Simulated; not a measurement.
# LuAsO4 (I4_1/amd):V_O-H, thermodynamic levels from a 24-atom cell

Wanted: the transition levels of a complex in LuAsO4 (I4_1/amd), from a cell of 24 host atoms with 1 O taken out and 1 H put in.

Method: place-levels on LDA runs: charge-transition levels and formation energies with image-charge correction and potential alignment at the atomic sites; PAW set soft_1.

### 1. Starting point

The cell holds 24 atoms: 4 Lu, 4 As, 15 O and 1 H. Cell: a = 6.870 Å, b = 6.870 Å, c = 6.169 Å, α = 90.0°, β = 90.0°, γ = 90.0°. It derives from LuAsO4 (space group I4_1/amd). Nearest the centre at fractional (0.184, 0.500, 0.570): H24 at 0.01 Å, As5 at 1.68 Å, Lu2 at 2.21 Å, Lu3 at 2.34 Å, O12 at 2.53 Å, O22 at 2.57 Å, O20 at 2.85 Å, O18 at 2.85 Å.

The host's dielectric constants go in as inputs: (3.56, 3.56, 4.07) for the electrons alone, (9.12, 9.12, 10.40) with the ions, computed on the host (DFPT, PBEsol, on the LDA cell), and a cell off the functional's own equilibrium shifts the ionic part.

The cell's shortest repeat is 6.2 Å.

### 2. The runs of each charge state

Levels follow from differences of total energies between charge states, each relaxed by itself.

The atoms start from small random displacements, which break the site symmetry. Forces are taken at one point at (¼, ¼, ¼). The cell holds 1 electron fewer than the neutral one, with a uniform background that keeps it neutral on the whole.

The sampling was tested on the host first: at the k-points planned (1x1x1 shifted 0.25 0.25 0.25) its energy lies -0.002 eV an atom from the dense-mesh value, under the bound of 0.02 eV set for this test; that bounds the host's error, not the defect's.

One of the inputs; charge, spin and start change from state to state.

Contents of qp1.relax/input.yaml:

```yaml
crystal:
  lattice:
    - [6.86963235, 0.0, 0.0]
    - [0.0, 6.86963235, 0.0]
    - [0.0, 0.0, 6.16900656]
  atoms:
    - { symbol: Lu, position: [0.0, 0.0, 0.0] }
    - { symbol: Lu, position: [0.5, 0.5, 0.5] }
    - { symbol: Lu, position: [0.0, 0.5, 0.25] }
    - { symbol: Lu, position: [0.5, 0.0, 0.75] }
    - { symbol: As, position: [0.0, 0.5, 0.75] }
    - { symbol: As, position: [0.5, 0.0, 0.25] }
    - { symbol: As, position: [0.0, 0.0, 0.5] }
    - { symbol: As, position: [0.5, 0.5, 0.0] }
    - { symbol: O, position: [0.0, 0.18394508, 0.31995987] }
    - { symbol: O, position: [0.5, 0.68394508, 0.81995987] }
    - { symbol: O, position: [0.31605492, 0.0, 0.06995987] }
    - { symbol: O, position: [0.81605492, 0.5, 0.56995987] }
    - { symbol: O, position: [0.18394508, 0.5, 0.56995987] }
    - { symbol: O, position: [0.68394508, 0.0, 0.06995987] }
    - { symbol: O, position: [0.0, 0.81605492, 0.31995987] }
    - { symbol: O, position: [0.5, 0.31605492, 0.81995987] }
    - { symbol: O, position: [0.18394508, 0.0, 0.68004013] }
    - { symbol: O, position: [0.68394508, 0.5, 0.18004013] }
    - { symbol: O, position: [0.0, 0.31605492, 0.93004013] }
    - { symbol: O, position: [0.5, 0.81605492, 0.43004013] }
    - { symbol: O, position: [0.0, 0.68394508, 0.93004013] }
    - { symbol: O, position: [0.5, 0.18394508, 0.43004013] }
    - { symbol: O, position: [0.31605492, 0.5, 0.18004013] }
    - { symbol: O, position: [0.81605492, 0.0, 0.68004013] }
  supercell: [1, 1, 1]
  defects:
    - { vacancy: 12 }
    - { interstitial: { symbol: H, position: [0.184974, 0.5, 0.569797] } }
total_charge: 1
basis:
  ecutwfc: 420
  xc_grid: 2
hamiltonian:
  xc: lda
  pseudopotentials: { kind: paw, paw: { folder: soft_1 }, xc_functional: pbe }
kpoints:
  mp_grid: { grid: [1, 1, 1], shift: [0.25, 0.25, 0.25] }
scf:
  occupations: { method: fixed }
  max_iter: 60
output:
  forces: true
  charged_corrections:
    epsilon: [3.56, 3.56, 4.07]
    static_epsilon: [9.12, 9.12, 10.4]
    defect_position: [0.183945, 0.5, 0.56996]
relax:
  f_tol: 0.02
  max_steps: 80
  random_displacement: { seed: 1871 }
checkpoint:
  write: "../qp1.relax.run"
  compress: false
  write_wavefunctions: true
  write_every: 100000
```

Run with:

```bash
$ dft run input.yaml --threads 4 --pin off --max-ram 15073MiB --backend cpu --events-out ev --progress --plain --runs-dir out
```

Defect states can disperse in a cell of this size, so the energy is taken again at a 2×2×2 shifted mesh, on the relaxed structure.

The run of this state that the levels use, under LDA:

Contents of qp1.point/input.yaml:

```yaml
crystal:
  checkpoint: "../qp1.relax.run"
  host: checkpoint
total_charge: 1
basis:
  ecutwfc: 420
  xc_grid: 2
hamiltonian:
  xc: lda
  pseudopotentials: { kind: paw, paw: { folder: soft_1 }, xc_functional: pbe }
kpoints:
  mp_grid: { grid: [2, 2, 2], shift: [0.5, 0.5, 0.5] }
scf:
  occupations: { method: fermi_dirac, width: 0.01 }
  max_iter: 60
output:
  forces: true
  eigenvalues: true
  charged_corrections:
    epsilon: [3.56, 3.56, 4.07]
    static_epsilon: [9.12, 9.12, 10.4]
    defect_position: [0.183945, 0.5, 0.56996]
  eigenstates: { localisation: true }
  populations: true
  band_densities: [{ bands: [v1, v1] }, { bands: [c1, c1] }]
  write_density: true
  write_potential: true
  volumetric_format: npy
  elf: true
checkpoint:
  write: "../qp1.point.run"
  compress: false
  write_wavefunctions: false
  write_every: 100000
```

Relaxations under LDA at one point at (¼, ¼, ¼); times on 4 threads of Arm Neoverse V2, shared host:

```tsv
charge	moment (μB)	occupations	outcome	steps	largest displacement against the far atoms (Å)	time
0	1	fixed	converged	13	0.44	47 s
+1	0	fixed	converged	9	0.38	19 s
+2	1	fixed	not converged	-	-	14 s
+2	1	fermi-dirac	converged	8	0.36	63 s
```

Single points under LDA at a 2×2×2 shifted mesh; times on 4 threads of Arm Neoverse V2, shared host:

```tsv
charge	moment (μB)	occupations	outcome	time
0	1	fermi-dirac	converged	37 s
+1	0	fermi-dirac	converged	16 s
+2	1	fermi-dirac	converged	47 s
```

Distances (Å) from the ideal centre to the nearest atoms after relaxation with LDA:

```tsv
charge	moment (μB)	1.	2.	3.	4.	5.	6.
0	1	H 0.43	As 1.58	Lu 2.36	O 2.42	Lu 2.44	O 2.53
+1	0	H 0.37	As 1.67	Lu 2.37	O 2.42	O 2.46	Lu 2.50
+2	1	H 0.36	As 1.65	Lu 2.38	O 2.41	O 2.43	Lu 2.51
```

### 3. Levels against the band edges, LDA, a 2×2×2 shifted mesh

A charged cell interacts with its images and the background, and its potential has another zero than the host's. place-levels removes the first by a point-charge model, screened by the static dielectric constant since the ions have relaxed around the charge, and the second by comparing potentials at atoms far from the defect.

The host is a run of the defect-free crystal in the same cutoffs, grids and k-points, so that basis and sampling errors cancel in part in the differences. Its band edges come from a run of the primitive cell that searches the zone for them. Chemical potentials are energies per atom of O (O2 molecule) and H (H2 molecule), run with the same functional and cutoff.

Contents of levels.point.yaml:

```yaml
host:
  run: host.point.run
  levels_from: { run: edges.point.run }
states: [q0_M1.point.run, qp1.point.run, qp2_M1.point.run]
geometry_from:
  q0_M1.point.run: q0_M1.relax.run
  qp1.point.run: qp1.relax.run
  qp2_M1.point.run: qp2_M1.relax_smeared.run
  host.point.run: host.relax.run
chemical_potentials:
  O:
    energy: -552.363738
    dataset: <sha256 of the dataset>
  H:
    energy: -15.478537
    dataset: "<sha256 of the dataset>"
epsilon: [3.56, 3.56, 4.07]
static_epsilon: [9.12, 9.12, 10.4]
vertical:
  - { from: qp1.point.run, to: qp1.point_neutral.run }
  - { from: qp2_M1.point.run, to: qp2_M1.point_neutral.run }
```

Run with:

```bash
$ dft place-levels levels.point.yaml -- --threads 4 --pin off --max-ram 15073MiB
```

Numbers of over 12 decimals in the logs are rounded to 6 here.

Log:

```text
[... repeated set-up lines and file paths are left out, and long positions are rounded to six places ...]
(+2/+1) 0.000 eV above the valence edge (-0.242 eV without the band-filling correction), 3.959 eV under the conduction edge
(+1/0) 3.039 eV above the valence edge, 0.920 eV under the conduction edge
formation energy of charge +2: +1.689 eV with the Fermi level at the valence edge
formation energy of charge +1: +1.689 eV with the Fermi level at the valence edge
formation energy of charge 0: +4.729 eV with the Fermi level at the valence edge
vertical +1 to 0: no energy, since no alignment is typed
  the change from vertical[0].from (qp1.point.run) to vertical[0].to (qp1.point_neutral.run): by its potential at epsilon [3.56, 3.56, 4.07] it stands at 0.179 0.508 0.646, with an rms radius of about 2.4 Å (1.8 0.7 1.5 Å across the planes of the cell's [...]
vertical +2 to 0: no energy, since no alignment is typed
  the change from vertical[1].from (qp2_M1.point.run) to vertical[1].to (qp2_M1.point_neutral.run): by its potential at epsilon [3.56, 3.56, 4.07] it stands at 0.246 0.509 0.628, with an rms radius of about 3.6 Å (2.2 2.2 1.9 Å across the planes of the cell's [...]
  edges by lda of host.levels_from (edges.point.run), its mesh sampled to repeats of 34.52 Å (the valence edge +0.145 eV and the conduction edge -1.087 eV from those of the host's own run), gap 3.959 eV; the host is sampled to repeats of 18.47 Å
  the defect's cells are sampled to repeats of 18.47 Å, like sampling
  charge +2: -85448.3443 eV with its correction of +0.219 eV, at epsilon [9.12, 9.12, 10.4], aligned at sites: -0.5310 eV, mean over 12 atomic sites at or beyond 3.08 Å from the host's site at [0.1839, 0.5003, 0.5702] by the defect at [0.1839, 0.5000, [...]
  states[2] (qp2_M1.point.run): levels filled in part (TS 0.006 eV): its energy is of no whole electron's
  charge +1: -85440.2499 eV with its correction of +0.225 eV, at epsilon [9.12, 9.12, 10.4], aligned at sites: -0.0955 eV, mean over 12 atomic sites at or beyond 3.08 Å from the host's site at [0.1839, 0.5003, 0.5702] by the defect at [0.1839, 0.5000, [...]
  charge 0: +0.000 eV for its dipole among its images, +0.000 omitted
  of states[2] (qp2_M1.point.run): it parts from the run at its places by a charge that spreads by about 2.2 Å along one vector (1.2 Å or more is wide), by its potential at epsilon [3.56, 3.56, 4.07], taken for that of held ions (one typed too small widens [...]
  of states[1] (qp1.point.run): it parts from the run at its places by a charge that spreads by about 1.8 Å along one vector (1.2 Å or more is wide), by its potential at epsilon [3.56, 3.56, 4.07], taken for that of held ions (one typed too small widens it), [...]
  of states[0] (q0_M1.point.run): its displacements don't fall off away from the defect: farther atoms stand 0.044 Å off the host's places. [...]
  of vertical[0].from (qp1.point.run): its displacements don't fall off away from the defect: farther atoms stand 0.05 Å off the host's places. [...]
  of vertical[0].to (qp1.point_neutral.run): its displacements don't fall off away from the defect: farther atoms stand 0.05 Å off the host's places. [...]
  vertical[1].from (qp2_M1.point.run): levels filled in part (TS 0.006 eV): its energy is of no whole electron's
  of vertical[1].from (qp2_M1.point.run): its displacements don't fall off away from the defect: farther atoms stand 0.058 Å off the host's places. [...]
  of vertical[1].to (qp2_M1.point_neutral.run): its displacements don't fall off away from the defect: farther atoms stand 0.058 Å off the host's places. [...]
```

Wall time 0.24 s (4 threads of Arm Neoverse V2, shared host).

Under LDA the gap is 3.96 eV, (+2/+1) 0.00 (with band filling), (+1/0) 3.04 eV.

Levels between the charges placed, in eV above the valence top:

```tsv
	gap (eV)	(+2/+1)	(+1/0)
LDA	3.96	0.00	3.04
```

Corrections by state:

```tsv
charge	moment (μB)	image terms and alignment (eV)	band filling (eV)	ε used	over the lowest of its charge, as the program ranks them, band filling apart (eV)
+2	1.0	0.219	-0.242	principal values (9.12, 9.12, 10.40)	0.000
+1	0.0	0.225	-	principal values (9.12, 9.12, 10.40)	0.000
0	1.0	0.000	-	-	0.000
```

The charged structures listed were also run neutral, and place-levels reads from each pair, by the potential or the spins, how wide the charge is by which they differ; that can be the carrier of either run.

```tsv
charge	rms radius (Å)	spread where it is widest against the cell (Å)	wide from (Å)	reading
+2	3.6	2.20	1.19	wide
+1	2.4	1.75	1.19	wide
```

The neutral runs of these pairs need not share the spin of the lowest neutral state, and very wide values only mean spread over the cell.

From the program's caveats on the states, each cut to its opening words:

- charge +2 (1 μB): it parts from the run at its places by a charge that spreads by about 2.2 Å along one vector (1.2 Å or more is wide), by its potential at epsilon [3.56, 3.56, [...]
- charge +2 (1 μB): a band-filling correction moves a carrier to the host's band edge, which changes its energy by -0.242 eV
- charge +2 (1 μB): its alignment with the host at atomic sites is doubtful: the mean over the far sites moves by +0.1457 eV from their farther parts to their nearer, more than [...]
- charge +2 (1 μB): its displacements don't fall off away from the defect: farther atoms stand 0.058 Å off the host's places
- charge +1: it parts from the run at its places by a charge that spreads by about 1.8 Å along one vector (1.2 Å or more is wide), by its potential at epsilon [3.56, 3.56, [...]
- charge +1: its alignment with the host at atomic sites is doubtful: the mean over the far sites moves by +0.1206 eV from their farther parts to their nearer, more than [...]
- charge +1: the far atoms show a dipole or second moment of the defect's charge, for which the correction takes or leaves out 0.096 eV: further moments aren't read, and [...]
- charge +1: its displacements don't fall off away from the defect: farther atoms stand 0.05 Å off the host's places
- charge 0 (1 μB): its displacements don't fall off away from the defect: farther atoms stand 0.044 Å off the host's places
- charge 0 (1 μB): it set out from the moments of a save, which an earlier run chose

Chemical potentials of the elements' reference phases, run alike. Formation energy by charge state (elemental references; gap 3.96 eV):

```tsv
charge	at valence top (eV)	at conduction bottom (eV)	correction included (eV)
+2	1.69	9.61	-0.02
+1	1.69	5.65	0.22
0	4.73	4.73	0.00
```

Fermi level (eV), lowest formation energy (eV) and a bar from the least value:
```
     0.00       1.69 
     0.36       2.05 ####
     0.72       2.41 #######
     1.08       2.77 ###########
     1.44       3.13 ##############
     1.80       3.49 ##################
     2.16       3.85 #####################
     2.52       4.21 #########################
     2.88       4.57 ############################
     3.24       4.73 ##############################
     3.60       4.73 ##############################
     3.96       4.73 ##############################
```

### 4. Levels against the band edges, LDA, threads 1

qp1.s0/input.yaml, as its differences from qp1.point/input.yaml of step 2:

```diff
@@ -22,11 +22,4 @@
     defect_position: [0.183945, 0.5, 0.56996]
-  eigenstates: { localisation: true }
-  populations: true
-  band_densities: [{ bands: [v1, v1] }, { bands: [c1, c1] }]
-  write_density: true
-  write_potential: true
-  volumetric_format: npy
-  elf: true
 checkpoint:
-  write: "../qp1.point.run"
+  write: "../qp1.s0.run"
   compress: false
```

The job ended after 50 s (1 thread; peak memory 0.61 GiB).

Contents of levels.s0.yaml:

```yaml
host:
  run: host.s0.run
  levels_from: { run: edges.s0.run }
states: [q0_M1.s0.run, qp1.s0.run, qp2_M1.s0.run]
geometry_from:
  q0_M1.s0.run: q0_M1.relax.run
  qp1.s0.run: qp1.relax.run
  qp2_M1.s0.run: qp2_M1.relax_smeared.run
  host.s0.run: host.relax.run
```

Run with:

```bash
$ dft place-levels levels.s0.yaml -- --threads 1 --pin off --max-ram 15073MiB
```

Log:

```text
[...]
(+1/0) 3.039 eV above the valence edge, 0.920 eV under the conduction edge
  edges by lda of host.levels_from (edges.s0.run), its mesh sampled to repeats of 34.52 Å (the valence edge +0.145 eV and the conduction edge -1.087 eV from those of the host's own run), gap 3.959 eV; the host is sampled to repeats of 18.47 Å
[... the lines on each state left out ...]
```

The job ended after 0.15 s (1 thread).

Under LDA the gap is 3.96 eV, (+2/+1) 0.00 (with band filling), (+1/0) 3.04 eV; the stage before (LDA) gave a gap of 3.96 eV and levels within 0.00 eV of these.

### 5. place-levels, LDA, threads 2

qp1.s1/input.yaml, as its differences from qp1.s0/input.yaml of step 4:

```diff
@@ -23,3 +23,3 @@
 checkpoint:
-  write: "../qp1.s0.run"
+  write: "../qp1.s1.run"
   compress: false
```

It took 26 s on 2 threads; peak memory 0.76 GiB.

Contents of levels.s1.yaml:

```yaml
host:
  run: host.s1.run
  levels_from: { run: edges.s1.run }
states: [q0_M1.s1.run, qp1.s1.run, qp2_M1.s1.run]
geometry_from:
  q0_M1.s1.run: q0_M1.relax.run
  qp1.s1.run: qp1.relax.run
  qp2_M1.s1.run: qp2_M1.relax_smeared.run
  host.s1.run: host.relax.run
```

Run with:

```bash
$ dft place-levels levels.s1.yaml -- --threads 2 --pin off --max-ram 15073MiB
```

Log:

```text
[...]
(+1/0) 3.039 eV above the valence edge, 0.920 eV under the conduction edge
[...]
[... the lines on each state left out ...]
```

Elapsed: 0.15 s, on 2 threads.

Under LDA the gap is 3.96 eV, (+2/+1) 0.00 (with band filling), (+1/0) 3.04 eV; the stage before (LDA) gave a gap of 3.96 eV and levels within 0.00 eV of these.

(Continued in part 2 of 2.)

[Logs are printed without paths, hosts, clocks, repeated set-up lines and the standing remarks that a program may print on its own settings, such as how far it seeks lower states.]

[Hosts, paths, dates, database ids (printed as entryN), source tags and the programs' standing remarks are cut or masked in the printed files.]

[Where a table of states has a column of steps, it counts the stored structures, which are thinned; the runs took as many ionic steps or more.]

[A defect's name tells the site on which it was built; relaxed atoms can leave that site.]

[For some hosts the program warned that the k-mesh of the response run may be too coarse for force constants and the static dielectric constant; such warnings are not shown here.]
